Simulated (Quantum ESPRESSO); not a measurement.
# Collinear magnetic orders of V2O3 (Karelianite) with Quantum ESPRESSO, part 2 of 2

Does V2O3 (Karelianite) prefer parallel or opposed moments?

Quantum ESPRESSO 7.5; PBEsol; plane waves with GBRV 1.5 PBEsol potentials, no spin-orbit coupling.

So far, absolute magnetization (μB): step 2 (run 1 (ferro ++++)) 4.95.

## 3. Start 2: antiferro +−+−

pw.in

```
&CONTROL
  calculation = 'scf'
  prefix = 'pwscf'
  outdir = './tmp'
  pseudo_dir = './pseudo'
  disk_io = 'nowf'
/
&SYSTEM
  ibrav = 0
  celldm(1) = 8
  nat = 10
  ntyp = 3
  ecutwfc = 40
  ecutrho = 280
  nbnd = 58
  occupations = 'smearing'
  smearing = 'fd'
  degauss = 0.00367493
  nspin = 2
  starting_magnetization(1) = 0.1538
  starting_magnetization(2) = -0.1538
  starting_magnetization(3) = 0
/
&ELECTRONS
  conv_thr = 2d-08
  electron_maxstep = 150
  mixing_beta = 0.3
/
ATOMIC_SPECIES
V1     50.9415 v_pbesol_v1.4.uspp.F.UPF
V2     50.9415 v_pbesol_v1.4.uspp.F.UPF
O      15.9990 o_pbesol_v1.2.uspp.F.UPF
CELL_PARAMETERS alat
   0.5848702355717    0.3376749879451    1.1024977165342
  -0.5848702355717    0.3376749879451    1.1024977165342
   0.0000000000000   -0.6753499758902    1.1024977165342
ATOMIC_POSITIONS crystal
V1      0.3463000000    0.3463000000    0.3463000000
V2      0.1537000000    0.1537000000    0.1537000000
V1      0.6537000000    0.6537000000    0.6537000000
V2      0.8463000000    0.8463000000    0.8463000000
O       0.5650000000    0.9350000000    0.2500000000
O       0.2500000000    0.5650000000    0.9350000000
O       0.9350000000    0.2500000000    0.5650000000
O       0.4350000000    0.0650000000    0.7500000000
O       0.7500000000    0.4350000000    0.0650000000
O       0.0650000000    0.7500000000    0.4350000000
K_POINTS automatic
6 6 6 0 0 0
```

Launch:

```console
OMP_NUM_THREADS=1 mpirun -n 4 pw.x -nk 4 -in pw.in > pw.out
```

Log:

```text
[banner, memory and clock lines left out]
Program PWSCF v.7.5 starts

     Message from routine setup:
     using ibrav=0 with symmetry is DISCOURAGED, use correct ibrav instead

     bravais-lattice index     =            0
     lattice parameter (alat)  =       8.0000  a.u.
     unit-cell volume          =     668.8940 (a.u.)^3
     number of atoms/cell      =           10
     number of atomic types    =            3
     number of electrons       =        88.00
     number of Kohn-Sham states=           58
     kinetic-energy cutoff     =      40.0000  Ry
     charge density cutoff     =     280.0000  Ry
     scf convergence threshold =      2.0E-08
     mixing beta               =       0.3000
     number of iterations used =            8  plain     mixing
     Exchange-correlation= SLA  PW   PSX  PSC
                           (   1   4  10   8   0   0   0)

     celldm(1)=   8.000000  celldm(2)=   0.000000  celldm(3)=   0.000000
     celldm(4)=   0.000000  celldm(5)=   0.000000  celldm(6)=   0.000000

     crystal axes: (cart. coord. in units of alat)
               a(1) = (   0.584870   0.337675   1.102498 )
               a(2) = (  -0.584870   0.337675   1.102498 )
               a(3) = (   0.000000  -0.675350   1.102498 )

     reciprocal axes: (cart. coord. in units 2 pi/alat)
               b(1) = (  0.854890  0.493571  0.302344 )
               b(2) = ( -0.854890  0.493571  0.302344 )
               b(3) = ( -0.000000 -0.987143  0.302344 )

     PseudoPot. # 1 for V  read from file:
     v_pbesol_v1.4.uspp.F.UPF
     Pseudo is Ultrasoft + core correction, Zval = 13.0

     PseudoPot. # 2 for V  read from file:
     v_pbesol_v1.4.uspp.F.UPF
     Pseudo is Ultrasoft + core correction, Zval = 13.0

     PseudoPot. # 3 for O  read from file:
     o_pbesol_v1.2.uspp.F.UPF
     Pseudo is Ultrasoft + core correction, Zval =  6.0

     atomic species   valence    mass     pseudopotential
     V1               13.00    50.94150     V ( 1.00)
     V2               13.00    50.94150     V ( 1.00)
     O                 6.00    15.99900     O ( 1.00)

     Starting magnetic structure
     atomic species   magnetization
     V1              0.154
     V2             -0.154
     O               0.000

      6 Sym. Ops., with inversion, found

   Cartesian axes

     site n.     atom                  positions (alat units)
         1        V1     tau(   1) = (  -0.0000000  -0.0000000   1.1453849  )
         2        V2     tau(   2) = (   0.0000000  -0.0000000   0.5083617  )
         3        V1     tau(   3) = (   0.0000000  -0.0000000   2.1621083  )
         4        V2     tau(   4) = (  -0.0000000   0.0000000   2.7991315  )
         5        O      tau(   5) = (  -0.2164020   0.3376750   1.9293710  )
         6        O      tau(   6) = (  -0.1842341  -0.3562471   1.9293710  )
         7        O      tau(   7) = (   0.4006361   0.0185721   1.9293710  )
         8        O      tau(   8) = (   0.2164020  -0.3376750   1.3781221  )
         9        O      tau(   9) = (   0.1842341   0.3562471   1.3781221  )
        10        O      tau(  10) = (  -0.4006361  -0.0185721   1.3781221  )

     number of k points=    40  Fermi-Dirac smearing, width (Ry)=  0.0037
                       cart. coord. in units 2pi/alat
        k(    1) = (   0.0000000   0.0000000   0.0000000), wk =   0.0046296
        k(    2) = (  -0.0000000  -0.1645238   0.0503906), wk =   0.0277778
        k(    3) = (  -0.0000000  -0.3290475   0.1007813), wk =   0.0277778
        k(    4) = (   0.0000000   0.4935713  -0.1511719), wk =   0.0138889
        k(    5) = (  -0.1424817  -0.0822619   0.1007813), wk =   0.0277778
        [... 35 further k-points ...]

     Dense  grid:    52895 G-vectors     FFT dimensions: (  60,  60,  60)

     Smooth grid:    22817 G-vectors     FFT dimensions: (  45,  45,  45)

     Check: negative core charge=   -0.000004
     Generating pointlists ...
     new r_m :   0.1913 (alat units)  1.5302 (a.u.) for type    1
     new r_m :   0.1913 (alat units)  1.5302 (a.u.) for type    2
     new r_m :   0.1913 (alat units)  1.5302 (a.u.) for type    3

     Initial potential from superposition of free atoms

     starting charge      87.9954, renormalised to      88.0000

     negative rho (up, down):  7.902E-04 7.902E-04
     Starting wfcs are   64 randomized atomic wfcs

     Self-consistent Calculation

     iteration #  1     ecut=    40.00 Ry     beta= 0.30
     Davidson diagonalization with overlap
     ethr =  1.00E-02,  avg # of iterations =  2.0

     negative rho (up, down):  1.494E-03 1.494E-03

     total energy              =    -773.51668422 Ry
     estimated scf accuracy    <       2.59467362 Ry

     total magnetization       =    -0.00 Bohr mag/cell
     absolute magnetization    =     6.04 Bohr mag/cell

     iteration #  2     ecut=    40.00 Ry     beta= 0.30
     Davidson diagonalization with overlap
     ethr =  2.95E-03,  avg # of iterations =  2.0

     negative rho (up, down):  1.704E-03 1.704E-03

     total energy              =    -774.06271455 Ry
     estimated scf accuracy    <       0.22454720 Ry

     total magnetization       =     0.00 Bohr mag/cell
     absolute magnetization    =     6.56 Bohr mag/cell

     [... further iterations left out ...]

     iteration # 13     ecut=    40.00 Ry     beta= 0.30
     Davidson diagonalization with overlap
     ethr =  5.57E-11,  avg # of iterations =  3.7

     negative rho (up, down):  3.007E-03 3.007E-03

     total energy              =    -774.11484267 Ry
     estimated scf accuracy    <       0.00000003 Ry

     total magnetization       =     0.00 Bohr mag/cell
     absolute magnetization    =     6.04 Bohr mag/cell

     iteration # 14     ecut=    40.00 Ry     beta= 0.30
     Davidson diagonalization with overlap
     ethr =  2.85E-11,  avg # of iterations =  2.2

     negative rho (up, down):  3.007E-03 3.007E-03

     Magnetic moment per site  (integrated on atomic sphere of radius R)
     atom   1 (R=0.191)  charge=  9.7390  magn=  1.1039
     atom   2 (R=0.191)  charge=  9.7391  magn= -1.1038
     atom   3 (R=0.191)  charge=  9.7390  magn=  1.1039
     atom   4 (R=0.191)  charge=  9.7391  magn= -1.1038
     atom   5 (R=0.191)  charge=  5.4361  magn= -0.0000
     atom   6 (R=0.191)  charge=  5.4361  magn= -0.0000
     atom   7 (R=0.191)  charge=  5.4361  magn= -0.0000
     atom   8 (R=0.191)  charge=  5.4361  magn= -0.0000
     atom   9 (R=0.191)  charge=  5.4361  magn= -0.0000
     atom  10 (R=0.191)  charge=  5.4361  magn= -0.0000

     End of self-consistent calculation

     [... lines left out ...]
     the Fermi energy is    13.2930 ev

!    total energy              =    -774.11484270 Ry
     estimated scf accuracy    <          7.1E-09 Ry
     smearing contrib. (-TS)   =      -0.00699651 Ry
     internal energy E=F+TS    =    -774.10784619 Ry

     The total energy is F=E-TS. E is the sum of the following terms:
     one-electron contribution =    -273.97332783 Ry
     hartree contribution      =     183.04014036 Ry
     xc contribution           =    -121.18708327 Ry
     ewald contribution        =    -561.98757545 Ry

     total magnetization       =     0.00 Bohr mag/cell
     absolute magnetization    =     6.04 Bohr mag/cell

     convergence has been achieved in  14 iterations
```

Elapsed: 92 s, on 4 MPI ranks of Intel Xeon Platinum 8488C (Sapphire Rapids), shared host; peak memory 0.8 GiB; 6.1 min of CPU time.

Spin moment in the atom's sphere by atom:

| atom | spin moment in the atom's sphere (μB) |
| --- | --- |
| V1 | 1.10 |
| V2 | -1.10 |
| V3 | 1.10 |
| V4 | -1.10 |
| O5 | 0.00 |
| O6 | 0.00 |
| O7 | 0.00 |
| O8 | 0.00 |
| O9 | 0.00 |
| O10 | 0.00 |

This step gave:

- smearing term TS: 0.09519 eV
- magnetization: 0 μB
- absolute magnetization: 6.036 μB
- final state: antiferromagnetic

## 4. Run 3, typed as antiferro +−−+

Edit pw.in of step 3 so:

```diff
@@ -39,4 +39,4 @@
 V2      0.1537000000    0.1537000000    0.1537000000
-V1      0.6537000000    0.6537000000    0.6537000000
-V2      0.8463000000    0.8463000000    0.8463000000
+V2      0.6537000000    0.6537000000    0.6537000000
+V1      0.8463000000    0.8463000000    0.8463000000
 O       0.5650000000    0.9350000000    0.2500000000
```

Log:

```text
     [... lines left out ...]
Program PWSCF v.7.5 starts
     [... lines left out ...]
     number of atoms/cell      =           10
     [... lines left out ...]
     number of electrons       =        88.00
     number of Kohn-Sham states=           58
     kinetic-energy cutoff     =      40.0000  Ry
     charge density cutoff     =     280.0000  Ry
     scf convergence threshold =      2.0E-08
     [... lines left out ...]
      6 Sym. Ops. (no inversion) found ( 3 have fractional translation)
     [... lines left out ...]
     number of k points=    32  Fermi-Dirac smearing, width (Ry)=  0.0037
     [... lines left out ...]
     iteration # 13     ecut=    40.00 Ry     beta= 0.30
     [... lines left out ...]
     Magnetic moment per site  (integrated on atomic sphere of radius R)
     atom   1 (R=0.191)  charge=  9.7372  magn=  1.0846
     atom   2 (R=0.191)  charge=  9.7373  magn= -1.0848
     atom   3 (R=0.191)  charge=  9.7373  magn= -1.0848
     atom   4 (R=0.191)  charge=  9.7372  magn=  1.0846
     atom   5 (R=0.191)  charge=  5.4337  magn=  0.0000
     atom   6 (R=0.191)  charge=  5.4337  magn=  0.0000
     atom   7 (R=0.191)  charge=  5.4337  magn=  0.0000
     atom   8 (R=0.191)  charge=  5.4337  magn=  0.0000
     atom   9 (R=0.191)  charge=  5.4337  magn=  0.0000
     atom  10 (R=0.191)  charge=  5.4337  magn=  0.0000
     [... lines left out ...]
     the Fermi energy is    13.0846 ev
!    total energy              =    -774.12971482 Ry
     estimated scf accuracy    <       0.00000001 Ry
     smearing contrib. (-TS)   =      -0.00544249 Ry
     [... lines left out ...]
     total magnetization       =    -0.00 Bohr mag/cell
     absolute magnetization    =     5.85 Bohr mag/cell
     convergence has been achieved in  13 iterations
```

The job ended after 75 s (4 MPI ranks; peak memory 0.67 GiB; 5 min of CPU time).

Spin moment in the atom's sphere by atom:

| atom | spin moment in the atom's sphere (μB) |
| --- | --- |
| V1 | 1.08 |
| V2 | -1.08 |
| V3 | -1.08 |
| V4 | 1.08 |
| O5 | 0.00 |
| O6 | 0.00 |
| O7 | 0.00 |
| O8 | 0.00 |
| O9 | 0.00 |
| O10 | 0.00 |

This step gave:

```
smearing term TS       : 0.07405 eV
magnetization          : 0 μB
absolute magnetization : 5.85 μB
final state            : antiferromagnetic
```

## 5. Ranking

An order is kept where moments of 0.15 μB or more survive with the typed signs; meshes match where a doubled cell samples the same k points as the first cell.

Orders:

| start | final state | typed order kept | energy over the lowest (meV a seeded atom) | largest site moment (μB) | net moment (μB a cell of the first run) | mesh matched | CPU time (s) |
| --- | --- | --- | --- | --- | --- | --- | --- |
| ferro ++++ | ferromagnetic | yes | 29 | 0.9006 | 4.733 | yes | 322.4 |
| antiferro +-+- | antiferromagnetic | yes | 50.59 | 1.104 | 0 | yes | 365.3 |
| antiferro +--+ | antiferromagnetic | yes | 0 | 1.085 | 0 | yes | 298 |

## 6. A Heisenberg model

E = −Σ J e·e over ordered pairs of unit vectors, so each pair counts twice. As many shells are taken as there are differences of energy, so the couplings are solved for and no residual tests the model; further shells are folded in, and shells whose pairs keep their relative signs in all orders cancel and are not probed. Couplings from the energies:

| pair | distance (Å) | neighbours an atom | J (meV) |
| --- | --- | --- | --- |
| V-V | 2.697 | 1 | 10.8 |
| V-V | 2.882 | 3 | -8.431 |

## 7. Outcome

```json
{
  "lowest state found": "antiferromagnetic (from antiferro +--+)",
  "largest site moment": "1.08 μB",
  "next state with moments": "ferromagnetic, 29.0 meV a seeded atom higher",
  "J of the weightiest shell (V-V, 2.88 Å; E = −Σ J e·e, ordered pairs)": "-8.43 meV"
}
```

What this shows: The smearing terms TS of the orders run from 9.7 to 24 meV a seeded atom, so the differences would change at a smaller width: an order with a larger TS is lowered more by the smearing. The largest moment changes by 18 % between the kept orders, so a model of rigid spins is rough here. This is the lowest of 3 collinear or spinless starts, no proof of the ground state. No Hubbard term acts here. In such compounds local and semilocal functionals without one often delocalise the d electrons, and can shrink or lose moments and miss the size, sign and order of the couplings. The smearing term is large for its width, so states at the Fermi level are partly filled: at this level the cell is a metal or has a gap of a few widths at most.

[Logs and program files are shortened in this print: banners, set-up blocks, solver, clock and traceback lines can be left out without a mark of their own.]

[Logs are printed without paths, hosts, clocks, repeated set-up lines and the standing remarks that a program may print on its own settings, such as how far it seeks lower states.]

[Hosts, paths, dates, database ids (printed as entryN), source tags and the programs' standing remarks are cut or masked in the printed files.]

[Where a cell is said to come from a database of computed structures, the database is the Materials Project.]
